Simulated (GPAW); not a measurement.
# Quasiparticle gap of MgO (P6_3mc) in GPAW, part 2 of 2

Wanted: ground state, empty states, screening and self-energy for MgO (P6_3mc).

GPAW 26.7.0; LDA and many-body steps on it, plane waves. Known limits of the many-body steps: not at the basis limit; coarse k mesh.

So far. Step 3 (Bands along the symmetry lines): The gap is 3.366 eV, as in the run before at this level. Step 4 (Empty states on the mesh, 3×3×4 mesh, 168 bands): On this mesh the gap is 3.366 eV.

### Step 5. Screening and self-energy, 3×3×4 mesh, 73 bands, screening to 78 eV

Now the one-shot GW correction: screening in the RPA, then the self-energy of the levels asked for.

This step: G0W0 on LDA, plane waves, PAW.

The input, run.py:

```python
import json
import numpy as np
from gpaw.mpi import world
from gpaw.response.g0w0 import G0W0

gw = G0W0('full.gpw',
    filename='gw',
    kpts=[0],
    bands=(14, 18),
    ecut=78,
    nbands=73,
    integrate_gamma='WS',
    ppa=True)
gw.calculate()
res = {mode: {k: v for k, v in r.items() if k != 'sigma_eskwn'}
       for mode, r in gw.all_results.items()}

if world.rank == 0:
    with open('result.json', 'w') as f:
        json.dump(res, f, default=lambda x: x.tolist())
```

Launch:

```sh
mpirun -n 4 gpaw python run.py
```

Numbers of over 12 decimals in the logs are rounded to 6 here.

The log of the run:

```text
Using integrator: PointIntegrator
FrequencyGridDescriptor(from 0.000+0.000j to 0.000+27.211j eV, 2 points)
Nonperiodic BCs:  [False False False]
Using integrator: PointIntegrator
FrequencyGridDescriptor(from 0.000+0.000j to 0.000+27.211j eV, 2 points)
Nonperiodic BCs:  [False False False]
  ___  _ _ _
 |   || | | |
 | | || | | |
 |__ ||_____|
 |___|

BZ k-points: Symmetries present (total): 6

  [... matrices ...]
36 k-points: 3 x 3 x 4 Monkhorst-Pack grid + [0.000000,0.000000,1/8]
10 k-points in the irreducible part of the Brillouin zone
       k-points in crystal coordinates                weights
   0:     0.00000000    0.00000000    0.00000000          1/36
   1:     0.00000000    0.00000000    0.25000000          2/36
   2:     0.00000000    0.00000000    0.50000000          1/36
   3:     0.33333333    0.00000000   -0.25000000          6/36
   4:     0.33333333    0.00000000    0.00000000          6/36
   5:     0.33333333    0.00000000    0.25000000          6/36
   6:     0.33333333    0.00000000    0.50000000          6/36
   7:     0.33333333    0.33333333    0.00000000          2/36
   8:     0.33333333    0.33333333    0.25000000          4/36
   9:     0.33333333    0.33333333    0.50000000          2/36

Distributing spins, k-points and bands (1 x 1 x 4) over 4 processes
Number of blocks: 1

Quasi particle states:
k-points (IBZ indices): [0]
Band range: (14, 18)
  [... matrices ...]
Computational parameters:
Plane wave cut-off: 78 eV
Number of bands: 73
Coulomb cutoff: None
Broadening: 0.1 eV

fxc modes: GW
Kernel: RPA
Using Godby-Needs plasmon-pole approximation:
  Fitting energy: i*E0, E0 = 1.000 Hartree
Summing all q:

Calculating screened Coulomb potential
No Coulomb truncation
FrequencyGridDescriptor(from 0.000+0.000j to 0.000+27.211j eV, 2 points)
Removing empty qpoint cache files...

Calculating chi0 body with:
    Ground state adapter containing:
    Number of spins: 1
    Number of kpoints: 36
    Number of irreducible kpoints: 10
    Number of completely occupied states: 16
    Number of partially occupied states: 16
    Occupied states memory: 2.9296875 M / cpu

    Linear response parametrization:
    q_c: [0.0, 0.0, 0.0]
    Number of frequency points: 2
    Planewave cutoff: 78.0
    Number of bands: 73
    Number of planewaves: 73
    Broadening (eta): 1e-06
    comm.size: 4
    kncomm.size: 4
    blockcomm.size: 1

    Memory estimate of potentially large arrays:
        chi0_wGG: 0.162628 M / cpu
Integrating chi0 body.

Symmetries of q_c:
    Direct symmetries (Uq -> q): 6
    Indirect symmetries (TUq -> q): 6
In total 12 allowed symmetries.

  [... matrices ...]
10 groups of equivalent kpoints. 72.222222% reduction.

Integral kind: response function
Integrating chi0 head and wings.

Symmetries of q_c:
    Direct symmetries (Uq -> q): 6
    Indirect symmetries (TUq -> q): 6
In total 12 allowed symmetries.

  [... matrices ...]
10 groups of equivalent kpoints. 72.222222% reduction.

Integral kind: response function wings

Calculating chi0 body with:
    Ground state adapter containing:
    Number of spins: 1
    Number of kpoints: 36
    Number of irreducible kpoints: 10
    Number of completely occupied states: 16
    Number of partially occupied states: 16
    Occupied states memory: 2.9296875 M / cpu

[... the further q-points ...]

Results:
f:      Occupation numbers
eps:     KS-eigenvalues [eV]
vxc:     KS vxc [eV]
exx:     Exact exchange [eV]
sigma:   Self-energies [eV]
dsigma:  Self-energy derivatives
Z:       Renormalization factors
qp:      QP-energies [eV]

k-point 0 (0): (0.000, 0.000, 0.000)                GW
band       f     eps     vxc     exx   sigma  dsigma       Z      qp
                                                                   GW
  14   1.000   1.672 -20.167 -25.715   4.398  -0.264   0.791   0.763
  15   1.000   2.127 -20.566 -25.853   4.289  -0.263   0.792   1.337
  16   0.000   5.493 -12.106  -7.659  -3.062  -0.174   0.852   6.674
  17   0.000  10.456 -11.774  -6.174  -3.684  -0.178   0.849  12.082
```

Wall time 14 s (4 MPI ranks of Arm Neoverse V1, shared host); peak memory 1.3 GiB.

This step gave:

```
G0W0 gap on the points computed              : 5.336 eV
least direct G0W0 gap on the computed points : 5.336 eV
Z at the valence top                         : 0.7919
Z at the conduction bottom                   : 0.8520
starting gap on the mesh                     : 3.366 eV
k of the valence top                         : 0, 0, 0
k of the conduction bottom                   : 0, 0, 0
```

The gap on the mesh goes from 3.37 eV to 5.34 eV, a correction of +1.97 eV.

Limits: finite bands, cutoff and mesh; coarse k mesh. v1 is the top filled band, c1 the lowest empty one. Levels before and after the correction, in eV, zero at the valence-band top of each column:

|  | conduction bottom | valence top |
| --- | --- | --- |
| Kohn-Sham | 3.37 | 0.00 |
| G0W0 | 5.34 | 0.00 |

|  | level | energy (eV) |
| --- | --- | --- |
| Kohn-Sham | Γ v2 | -0.455 |
| Kohn-Sham | Γ v1 | 0.000 |
| Kohn-Sham | Γ c1 | 3.366 |
| Kohn-Sham | Γ c2 | 8.329 |
| G0W0 | Γ v2 | -0.575 |
| G0W0 | Γ v1 | 0.000 |
| G0W0 | Γ c1 | 5.336 |
| G0W0 | Γ c2 | 10.745 |

### Step 6. Where the time went

Times are wall times on 4 MPI ranks of Arm Neoverse V1, shared host, good to a factor of about two.

| step | time | share | memory (GiB) |
| --- | --- | --- | --- |
| ground state | 12 s | 22 % | 0.8 |
| bands along the symmetry lines | 12 s | 21 % | 0.85 |
| empty states on the mesh | 17 s | 31 % | 1.5 |
| screening and self-energy | 14 s | 26 % | 1.3 |

### Step 7. Summary of results

```yaml
lda_gap: 3.37 eV, direct
g0w0_gap_on_the_mesh: 5.34 eV
gw_settings: 3×3×4 mesh, 73 bands, screening to 78 eV, Godby-Needs plasmon pole
known_limits: not at the basis limit; coarse k mesh
```

What this shows: G0W0 moves the gap on the mesh from 3.37 eV to 5.34 eV (+1.97 eV), with Z of 0.79 and 0.85 at the edges. Only 1 of the mesh's irreducible points was corrected, so a valley elsewhere could overtake. Bands and cutoff are finite, so the gap is not at the basis limit. The miss can reach some tenths of an eV and take either sign; the mesh is an error of its own. These stock PAW sets were not made for GW. In the G0W0 run levels were corrected at 1 k point alone, so a gap called «on the mesh» is the least over those, and an edge elsewhere would be missed. The 3×3×4 mesh is coarse for this cell, which bears on the long-range parts of exchange and screening.

[Paths, hosts, dates, memory and timing lines, banners, echoed tables and standing remarks are left out of the program output.]

[Logs are printed without paths, hosts, clocks, repeated set-up lines and the standing remarks that a program may print on its own settings, such as how far it seeks lower states.]

[Runs of the session that timed out or met a known fault of the program may be left out.]

[Hosts, paths, dates, database ids (printed as entryN), source tags and the programs' standing remarks are cut or masked in the printed files.]
